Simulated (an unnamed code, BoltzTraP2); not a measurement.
# Band extrema and thermoelectric coefficients of H, part 2 of 3

How do electrons and holes move in H? Find the band edges, their curvature and the transport coefficients against doping.

unnamed code; DFT PBEsol, scalar-relativistic, plane waves, PAW.

So far, gap on the ground-state mesh (eV): step 2 (a first look on a coarse mesh) 8.21; step 3 (relaxing cell and atoms, k-mesh 8×8×4) 8.27.

## 4. Relaxing the structure

Gaps and masses hang on the geometry, which is therefore relaxed at this level first.

The input, input.yaml:

```yaml
crystal:
  lattice:
    - [1.7104851953, -2.7314850794, 0.0]
    - [1.7104851953, 2.7314850794, 0.0]
    - [0.0, 0.0, 6.602649101]
  atoms:
    - { symbol: H, position: [0.568956277, 0.431043723, 0.9928312335] }
    - { symbol: H, position: [0.431043723, 0.568956277, 0.0071687665] }
    - { symbol: H, position: [0.431043723, 0.568956277, 0.4928312335] }
    - { symbol: H, position: [0.568956277, 0.431043723, 0.5071687665] }
kpoints:
  mp_grid: { grid: [8, 8, 4] }
hamiltonian:
  xc: pbesol
scf:
  occupations: { method: gaussian, width: 0.02 }
output:
  forces: true
  stress: true
  eigenvalues: true
relax:
  adjacent_minimum: "off"
  f_tol: 0.005
  max_steps: 80
  cell: { stress_tol: 0.05 }
```

On the command line:

```
> dft run input.yaml --threads 2 --pin off --max-ram 5120MiB --backend cpu --events-out ev --progress --plain --runs-dir out
```

Numbers of over 12 decimals in the logs are rounded to 6 here.

The log of the run:

```text
[...]
Crystal: 4 atoms, lattice volume = 61.697 Å³
Basis set: ecut = 420 eV, 1227 PW (Γ), exchange–correlation on 48×48×90 points (8 copies of the dense FFT grid, shifted against one another)
Bands: 6, of which v1, the nominal top of the filled ones, is band 2 counted from 1 (1 counted from 0)
Symmetry: 8 space group operations
[...]
k-points: 63 of 256
[...]
--- Relaxed structure (17 steps of the walk, 12 accepted, 1 SCFs on fresh bases) ---
[...]
cell:  # Å, volume = 64.6021 Å³
    - [1.747893, -2.720519, 0.0]
    - [1.747893, 2.720519, 0.0]
    - [0.0, 0.0, 6.792824]
  atoms:
    - { symbol: H, position: [0.559452, 0.440548, 0.970782] }
    - { symbol: H, position: [0.440548, 0.559452, 0.029218] }
    - { symbol: H, position: [0.440548, 0.559452, 0.470782] }
    - { symbol: H, position: [0.559452, 0.440548, 0.529218] }
[key lines of the parts left out:]
SCF converged after 5 iterations
Free energy (F): -62.460335 eV
Fermi energy:    -4.087220 eV
P = ⅓ Tr σ = 0.0303 GPa (0.303 kbar)
```

The job ended after 14 s (2 threads of Arm Neoverse V1, shared host; peak memory 0.3 GiB; 27 s of CPU time).

The steps of the relaxation:

| step | energy less that of the first step (eV) | largest force component (eV/Å) | pressure (GPa) | volume (Å³) |
| --- | --- | --- | --- | --- |
| 1 | 0.0000 | 0.0159 | 0.04 | 61.70 |
| 2 | 0.0001 | 0.0035 | 0.06 | 61.98 |
| 3 | 0.0012 | 0.0522 | -0.07 | 64.96 |
| 4 | 0.0033 | 0.2882 | 0.37 | 64.82 |
| 5 | 0.0010 | 0.0118 | 0.01 | 65.00 |
| 6 | 0.0021 | 0.1698 | -0.25 | 66.14 |
| 7 | 0.0007 | 0.0187 | 0.02 | 65.02 |
| 8 | 0.0004 | 0.0137 | -0.02 | 65.03 |
| 9 | 0.0137 | 0.5828 | -0.86 | 64.58 |
| 10 | -0.0005 | 0.0185 | -0.02 | 64.75 |
| 11 | -0.0007 | 0.0227 | 0.03 | 64.68 |
| 12 | 0.0044 | 0.3516 | -0.54 | 64.12 |
| 13 | -0.0011 | 0.0015 | 0.00 | 64.57 |
| 14 | -0.0007 | 0.1056 | -0.16 | 64.46 |
| 15 | -0.0011 | 0.0017 | 0.00 | 64.57 |
| 16 | -0.0011 | 0.0184 | -0.03 | 64.60 |
| 17 | -0.0011 | 0.0010 | 0.00 | 64.60 |
| 18* | -0.0039 | 0.0021 | 0.03 | 64.60 |

Relaxation steps marked * repeat the geometry before them on a plane-wave basis chosen anew for their cell, so energy and pressure can jump there. Relaxation steps 4, 6, 9, 12, 14 were tried and not accepted.

The run keeps the 8 symmetry operations that it works with, so distortions that break them were not tested.

| conventional cell, symmetrised | before | after | change |
| --- | --- | --- | --- |
| a (Å) | 3.421 | 3.496 | +2.2 % |
| b (Å) | 5.463 | 5.441 | -0.4 % |
| c (Å) | 6.603 | 6.793 | +2.9 % |
| volume (Å³/atom) | 15.42 | 16.15 | +4.7 % |

The atoms that moved most (Å, as changes of fractional coordinates times the final cell):

| atom | dx | dy | dz | length |
| --- | --- | --- | --- | --- |
| H4 | 0.000 | 0.052 | 0.150 | 0.158 |
| H3 | 0.000 | -0.052 | -0.150 | 0.158 |
| H1 | 0.000 | 0.052 | -0.150 | 0.158 |
| H2 | 0.000 | -0.052 | 0.150 | 0.158 |

Final coordinates:

```xyz
4
Lattice="1.7479 -2.7205 0.0000 1.7479 2.7205 0.0000 0.0000 0.0000 6.7928" Properties=species:S:1:pos:R:3 pbc="T T T"
H     1.7479   -0.3235    6.5944
H     1.7479    0.3235    0.1985
H     1.7479    0.3235    3.1979
H     1.7479   -0.3235    3.5949
```

Numbers from this step:

| Property | Result |
| --- | --- |
| free energy | -62.4603 eV |
| pressure | 0.03032 GPa |
| energy per atom | -15.62 eV |
| volume per atom | 16.15 Å³ |
| CBM k | 0, 0, 0 |
| gap on the ground-state mesh | 8.588 eV |
| direct gap on the ground-state mesh | 8.741 eV |

The relaxation ends with a largest force component of 0.0021 eV/Å and a pressure of 0.03 GPa.

## 5. Tight relaxation

The runs that follow take small differences, which need a base closer to rest than an ordinary relaxation gives.

The input, input.yaml:

```yaml
crystal:
  lattice:
    - [1.7478925658, -2.7205186121, 0.0]
    - [1.7478925658, 2.7205186121, 0.0]
    - [0.0, 0.0, 6.792824199]
  atoms:
    - { symbol: H, position: [0.5594520423, 0.4405479577, 0.970782026] }
    - { symbol: H, position: [0.4405479577, 0.5594520423, 0.029217974] }
    - { symbol: H, position: [0.4405479577, 0.5594520423, 0.470782026] }
    - { symbol: H, position: [0.5594520423, 0.4405479577, 0.529217974] }
kpoints:
  mp_grid: { grid: [8, 8, 4] }
hamiltonian:
  xc: pbesol
scf:
  occupations: { method: fixed }
output:
  forces: true
  stress: true
  eigenvalues: true
relax:
  adjacent_minimum: "off"
  f_tol: 0.001
  max_steps: 60
  cell: { stress_tol: 0.01 }
```

The log of the run:

```text
[...]
Crystal: 4 atoms, lattice volume = 64.602 Å³
Basis set: ecut = 420 eV, 1255 PW (Γ), exchange–correlation on 48×48×96 points (8 copies of the dense FFT grid, shifted against one another)
Bands: 6, of which v1, the nominal top of the filled ones, is band 2 counted from 1 (1 counted from 0)
Symmetry: 8 space group operations
[...]
k-points: 63 of 256
[...]
--- Relaxed structure (10 steps of the walk, 9 accepted, 3 SCFs on fresh bases) ---
[...]
cell:  # Å, volume = 70.3119 Å³
    - [1.815523, -2.754787, 0.0]
    - [1.815523, 2.754787, 0.0]
    - [0.0, 0.0, 7.029255]
  atoms:
    - { symbol: H, position: [0.558380, 0.441620, 0.971355] }
    - { symbol: H, position: [0.441620, 0.558380, 0.028645] }
    - { symbol: H, position: [0.441620, 0.558380, 0.471355] }
    - { symbol: H, position: [0.558380, 0.441620, 0.528645] }
[key lines of the parts left out:]
SCF converged after 6 iterations
Free energy (F): -62.460996 eV
Fermi energy:    -8.544280 eV
P = ⅓ Tr σ = 0.0032 GPa (0.032 kbar)
```

Wall time 11 s (2 threads); peak memory 0.31 GiB.

Step by step:

| step | energy less that of the first step (eV) | largest force component (eV/Å) | pressure (GPa) | volume (Å³) |
| --- | --- | --- | --- | --- |
| 1 | 0.0000 | 0.0021 | 0.03 | 64.60 |
| 2 | 0.0001 | 0.0002 | 0.03 | 64.76 |
| 3 | 0.0006 | 0.0086 | 0.00 | 65.65 |
| 4 | 0.0021 | 0.1589 | 0.23 | 66.25 |
| 5 | 0.0009 | 0.0003 | 0.01 | 65.97 |
| 6 | 0.0014 | 0.0002 | 0.00 | 66.66 |
| 7* | -0.0004 | 0.0002 | 0.02 | 66.66 |
| 8 | 0.0006 | 0.0006 | 0.01 | 68.02 |
| 9 | 0.0011 | 0.0005 | 0.00 | 68.79 |
| 10* | -0.0005 | 0.0003 | 0.01 | 68.79 |
| 11 | 0.0002 | 0.0007 | 0.00 | 69.86 |
| 12 | 0.0006 | 0.0006 | 0.00 | 70.31 |
| 13* | -0.0007 | 0.0003 | 0.00 | 70.31 |

Relaxation steps marked * repeat the geometry before them on a plane-wave basis chosen anew for their cell, so energy and pressure can jump there. Relaxation step 4 was tried and not accepted.

Forces are held to the 8 operations that the run works with; a distortion that breaks them can't arise in this run.

| conventional cell, symmetrised | before | after | change |
| --- | --- | --- | --- |
| a (Å) | 3.496 | 3.631 | +3.9 % |
| b (Å) | 5.441 | 5.510 | +1.3 % |
| c (Å) | 6.793 | 7.029 | +3.5 % |
| volume (Å³/atom) | 16.15 | 17.58 | +8.8 % |

Final coordinates:

```xyz
4
Lattice="1.8155 -2.7548 0.0000 1.8155 2.7548 0.0000 0.0000 0.0000 7.0293" Properties=species:S:1:pos:R:3 pbc="T T T"
H     1.8155   -0.3217    6.8279
H     1.8155    0.3217    0.2014
H     1.8155    0.3217    3.3133
H     1.8155   -0.3217    3.7160
```

Numbers from this step:

```
free energy                         : -62.4610 eV
pressure                            : 0.003164 GPa
volume per atom                     : 17.58 Å³
gap on the ground-state mesh        : 8.679 eV
direct gap on the ground-state mesh : 8.948 eV
```

## 6. Band mesh and path

Transport needs the bands over the whole zone. They are solved at fixed density on 16×16×8 points, with empty bands.

The input, input.yaml:

```yaml
crystal:
  lattice:
    - [1.8155228701, -2.7547865931, 0.0]
    - [1.8155228701, 2.7547865931, 0.0]
    - [0.0, 0.0, 7.0292552288]
  atoms:
    - { symbol: H, position: [0.5583802627, 0.4416197373, 0.9713548577] }
    - { symbol: H, position: [0.4416197373, 0.5583802627, 0.0286451423] }
    - { symbol: H, position: [0.4416197373, 0.5583802627, 0.4713548577] }
    - { symbol: H, position: [0.5583802627, 0.4416197373, 0.5286451423] }
kpoints:
  mp_grid: { grid: [8, 8, 4] }
  band_path:
    path:
      - [[0.0, 0.0, 0.0], [-0.5, 0.5, 0.0], [-0.35858442, 0.64141558, 0.0]]
      - [[0.35858442, 0.35858442, 0.0], [0.0, 0.0, 0.0], [0.0, 0.0, 0.5], [0.35858442, 0.35858442, 0.5]]
      - [[-0.35858442, 0.64141558, 0.5], [-0.5, 0.5, 0.5], [-0.5, 0.5, 0.0]]
      - [[0.0, 0.0, 0.0], [0.0, 0.5, 0.0], [0.0, 0.5, 0.5], [0.0, 0.0, 0.5], [-0.5, 0.5, 0.5]]
    npoints: 8
hamiltonian:
  xc: pbesol
scf:
  occupations: { method: gaussian, width: 0.01 }
  n_extra_bands: 10
output:
  eigenvalues: true
  boltztrap: { nscf_kmesh: [16, 16, 8] }
checkpoint:
  read: start.run
  write: ck
  compress: false
  write_wavefunctions: false
  write_every: 100000
```

The log of the run:

```text
Warning: checkpoint.read: basis.xc_grid differs: saved 2, current 1 (points along each axis for each point of the dense box; where the key is left out runs that use forces, runs that use the stress, dielectric runs by a finite field, finite-displacement phonons, runs of phonons.displacement_patterns under a GGA or a meta-GGA, phonons by method: dfpt, dielectric runs by the response, runs on support functions, runs on [...]
[...]
Crystal: 4 atoms, lattice volume = 70.312 Å³
Basis set: ecut = 420 eV, 1369 PW (Γ)
Bands: 12, of which v1, the nominal top of the filled ones, is band 2 counted from 1 (1 counted from 0)
Symmetry: 8 space group operations
[...]
k-points: 63 of 256
[...]
SCF iter   1: F=—  HF=-62.461018 eV  |F-HF|=—  |Δ(HF+E_count)|=         —  Δρ=1.01e-6  dr2=3.81e-10  ethr=6.45e-8  ⟨swp⟩=3.0  Hψ=6249  notcnv=0
eigensolver tolerance schedule: the retry pair's looser diagonalisation over-reported the residual by 6770.89 of it (diagonalisation noise at 0.16 of the residual, at the tolerance the schedule requests for it); recorded, not acted on — ethr = c·dr2/N_el stays at c = 1.0e-1
[...]
SCF iter   2: F=-62.461018 eV  HF=-62.461018 eV  |F-HF|=3.32e-9  |Δ(HF+E_count)|=   6.55e-9  Δρ=5.59e-7  dr2=9.98e-11  ethr=9.52e-12  ⟨swp⟩=2.7  Hψ=1651  notcnv=0
SCF 1 converged in 2 iterations: F = -62.461018 eV  dr2 = 9.98e-11
[...]
NSCF: frozen V_eff on 92 k-points
[...]
SCF converged after 2 iterations
Free energy (F): -62.461018 eV
[...]
Internal energy: -62.461018 eV  (E = F + TS)
E sigma→0 (E₀):  -62.461018 eV
Fermi energy:    -4.204422 eV
[...]
--- Band table (eV; the first three rows and the last of 63) ---
  k-point 0: bands = [-9.9531, -9.5120, 0.1355, 2.8522, 6.0602, 6.8571, ... 6 higher]
  k-point 1: bands = [-9.8940, -9.5827, 0.4592, 2.3426, 6.1344, 6.6843, ... 6 higher]
  k-point 2: bands = [-9.7440, -9.7440, 1.3161, 1.3161, 6.3688, 6.3688, ... 6 higher]
  k-point 62: bands = [-8.6879, -8.6879, 1.0092, 1.0092, 5.3839, 5.3839, ... 6 higher]
```

Elapsed: 5 s, on 2 threads; peak memory 0.37 GiB; 9.6 s of CPU time.

This step gave:

- gap on the ground-state mesh: 8.680 eV

Electronic bands along the path, in eV, zero at the Fermi level of the run; v1 is the highest filled band, c1 the lowest empty one:

| point | v2 | v1 | c1 | c2 |
| --- | --- | --- | --- | --- |
| Γ | -5.75 | -5.31 | 4.34 | 7.06 |
| halfway | -5.24 | -4.86 | 5.15 | 6.39 |
| Y | -4.62 | -4.34 | 4.61 | 6.13 |
| halfway | -4.63 | -4.35 | 4.81 | 6.33 |
| C0 | -4.67 | -4.40 | 5.39 | 6.91 |
| jump to Σ0 | -4.67 | -4.40 | 5.39 | 6.91 |
| halfway | -5.26 | -4.89 | 5.61 | 6.40 |
| Γ | -5.75 | -5.31 | 4.34 | 7.06 |
| halfway | -5.69 | -5.38 | 4.66 | 6.55 |
| Z | -5.54 | -5.54 | 5.52 | 5.52 |
| halfway | -5.08 | -5.08 | 6.23 | 6.23 |
| A0 | -4.54 | -4.54 | 6.00 | 6.00 |
| jump to E0 | -4.54 | -4.54 | 6.00 | 6.00 |
| halfway | -4.49 | -4.49 | 5.41 | 5.41 |
| T | -4.48 | -4.48 | 5.21 | 5.21 |
| halfway | -4.58 | -4.38 | 4.77 | 5.80 |
| Y | -4.62 | -4.34 | 4.61 | 6.13 |
| jump to Γ | -5.75 | -5.31 | 4.34 | 7.06 |
| halfway | -5.37 | -4.99 | 5.17 | 6.34 |
| S | -4.94 | -4.63 | 4.89 | 6.73 |
| halfway | -4.89 | -4.67 | 5.06 | 6.27 |
| R | -4.79 | -4.79 | 5.56 | 5.56 |
| halfway | -5.19 | -5.19 | 5.92 | 5.92 |
| Z | -5.54 | -5.54 | 5.52 | 5.52 |
| halfway | -5.06 | -5.06 | 5.80 | 5.80 |
| T | -4.48 | -4.48 | 5.21 | 5.21 |

The electronic bands as a text plot (rows in eV; labels by their first letter):

```
    6.8 |+++ ++   ++   +++++       +       ++  +++
    6.3 |   +  +++  +++     +    ++ +     +  ++   +
    5.7 |          +  +      ++++    +  ++         +++++++++++++
    5.2 |   ++    +    +    +         +++    +++++++            +
    4.7 |+++  ++++      ++ +             ++++
    4.1 |                 +
    3.6 |
    3.1 |
    2.5 |
    2.0 |
    1.5 |
    0.9 |
    0.4 |
   -0.1 |
   -0.7 |
   -1.2 |
   -1.7 |
   -2.3 |
   -2.8 |
   -3.3 |
   -3.9 |
   -4.4 |    ********              ********     **             **
   -4.9 | *****    ******        **          **********      **
   -5.5 |****         ***********          ****        ******
         Γ     Y C|Σ      Γ  Z     A|E T Y|Γ    S  R      Z     T
```

On this path the gap is indirect, 8.68 eV, with the valence top at Y and the conduction bottom at Γ. The least direct gap is 8.95 eV.

## 7. Effective masses

The curvature is taken from levels at small steps around each extremum, in 13 directions and at two step lengths.

input.yaml, the sections that differ from step 6:

```yaml
kpoints:
  mp_grid: { grid: [8, 8, 4] }
output:
  eigenvalues: true
  eigenstates:
    kpoints:
      - [0.0, 0.0, 0.0]
      - [0.002311596, 0.002311596, 0.0]
      - [-0.003507503, 0.003507503, 0.0]
      - [0.0, 0.0, 0.008949926]
      - [-0.000845634, 0.004114724, 0.0]
      - [0.004114724, -0.000845634, 0.0]
      - [0.001634545, 0.001634545, 0.006328553]
      - [0.001634545, 0.001634545, -0.006328553]
      [... 204 more points cut here ...]
# crystal, hamiltonian, scf, checkpoint: as in step 6
```

The log of the run:

```text
[...]
Crystal: 4 atoms, lattice volume = 70.312 Å³
Basis set: ecut = 420 eV, 1369 PW (Γ)
Bands: 12, of which v1, the nominal top of the filled ones, is band 2 counted from 1 (1 counted from 0)
Symmetry: 8 space group operations
[...]
k-points: 63 of 256
[...]
SCF iter   2: F=-62.461018 eV  HF=-62.461018 eV  |F-HF|=3.32e-9  |Δ(HF+E_count)|=   6.55e-9  Δρ=5.59e-7  dr2=9.98e-11  ethr=9.52e-12  ⟨swp⟩=2.7  Hψ=1651  notcnv=0
SCF 1 converged in 2 iterations: F = -62.461018 eV  dr2 = 9.98e-11
[...]
SCF converged after 2 iterations
Free energy (F): -62.461018 eV
[...]
Internal energy: -62.461018 eV  (E = F + TS)
E sigma→0 (E₀):  -62.461018 eV
Fermi energy:    -4.204422 eV
[...]
--- Band table (eV; the first three rows and the last of 63) ---
  k-point 0: bands = [-9.9531, -9.5120, 0.1355, 2.8522, 6.0602, 6.8571, ... 6 higher]
  k-point 1: bands = [-9.8940, -9.5827, 0.4592, 2.3426, 6.1344, 6.6843, ... 6 higher]
  k-point 2: bands = [-9.7440, -9.7440, 1.3161, 1.3161, 6.3688, 6.3688, ... 6 higher]
  k-point 62: bands = [-8.6879, -8.6879, 1.0092, 1.0092, 5.3839, 5.3839, ... 6 higher]
```

Run time: 3.1 s. Hardware: 2 threads; peak memory 0.32 GiB; 6.1 s of CPU time.

This step gave:

```yaml
gap: 8.680 eV
least_direct_gap_at_the_extrema: 8.948 eV
```

Principal masses from central differences at 0.008 and 0.03 1/Å; none where several bands meet, where no mass tensor could be fitted or where the gap at the point is too small for a parabola. Band extrema:

| band | point | k1 | k2 | k3 | valleys in the zone | degeneracy | E - E_VBM (eV) | direct gap there (eV) | m1 (m_e) | m2 (m_e) | m3 (m_e) | DOS mass of one valley (m_e) | conductivity mass (m_e) | non-parabolicity (1/eV) |
| --- | --- | --- | --- | --- | --- | --- | --- | --- | --- | --- | --- | --- | --- | --- |
| conduction | Γ | 0 | 0 | 0 | 1 | 1 | 8.68 | 9.647 | 0.571 | 1.1 | 1.16 | 0.9 | 0.852 | - |
| conduction | Y | -0.5 | -0.5 | 0 | 1 | 1 | 8.948 | 8.948 | 0.948 | 1.13 | 1.16 | 1.08 | 1.07 | - |
| conduction | S | 0 | -0.5 | 0 | 2 | 1 | 9.229 | 9.516 | 0.627 | 1.08 | 1.7 | 1.05 | 0.964 | - |
| valence | Y | -0.5 | -0.5 | 0 | 1 | 1 | 0 | 8.948 | - | - | - | - | - | - |

Cartesian directions of the cell. Directional masses, by row:

| band | point | branch from the edge | offset from the edge (eV) | m along 100 (m_e) | m along 010 (m_e) | m along 001 (m_e) | m along 110 (m_e) | m along 101 (m_e) | m along 011 (m_e) | m along 111 (m_e) |
| --- | --- | --- | --- | --- | --- | --- | --- | --- | --- | --- |
| conduction | Γ | 1 | 0 | 1.1 | 1.16 | 0.571 | 1.13 | 0.751 | 0.766 | 0.851 |
| conduction | Y | 1 | 0 | 1.13 | 0.948 | 1.16 | 1.03 | 1.15 | 1.04 | 1.07 |
| conduction | S | 1 | 0 | 1.21 | 0.735 | 1.07 | 0.657 | 1.14 | 0.874 | 0.757 |
| valence | Y | 1 | 0 | - | 1.77 | 4.17 | 4.01 | 9.91 | 2.48 | 4.01 |

The band alignment (eV, zero at the valence-band maximum):

|  | energy (eV) |
| --- | --- |
| conduction Γ | 8.68 |
| conduction Y | 8.95 |
| conduction S | 9.23 |
| valence Y | 0.00 |

The refined gap is 8.680 eV, within a few meV of the value on the ground-state mesh.

(Continued in part 3 of 3.)

[Launcher and loader lines and one remark on files are left out of these logs.]

[Logs are printed without paths, hosts, clocks, repeated set-up lines and the standing remarks that a program may print on its own settings, such as how far it seeks lower states.]

[Hosts, paths, dates, database ids (printed as entryN), source tags and the programs' standing remarks are cut or masked in the printed files.]
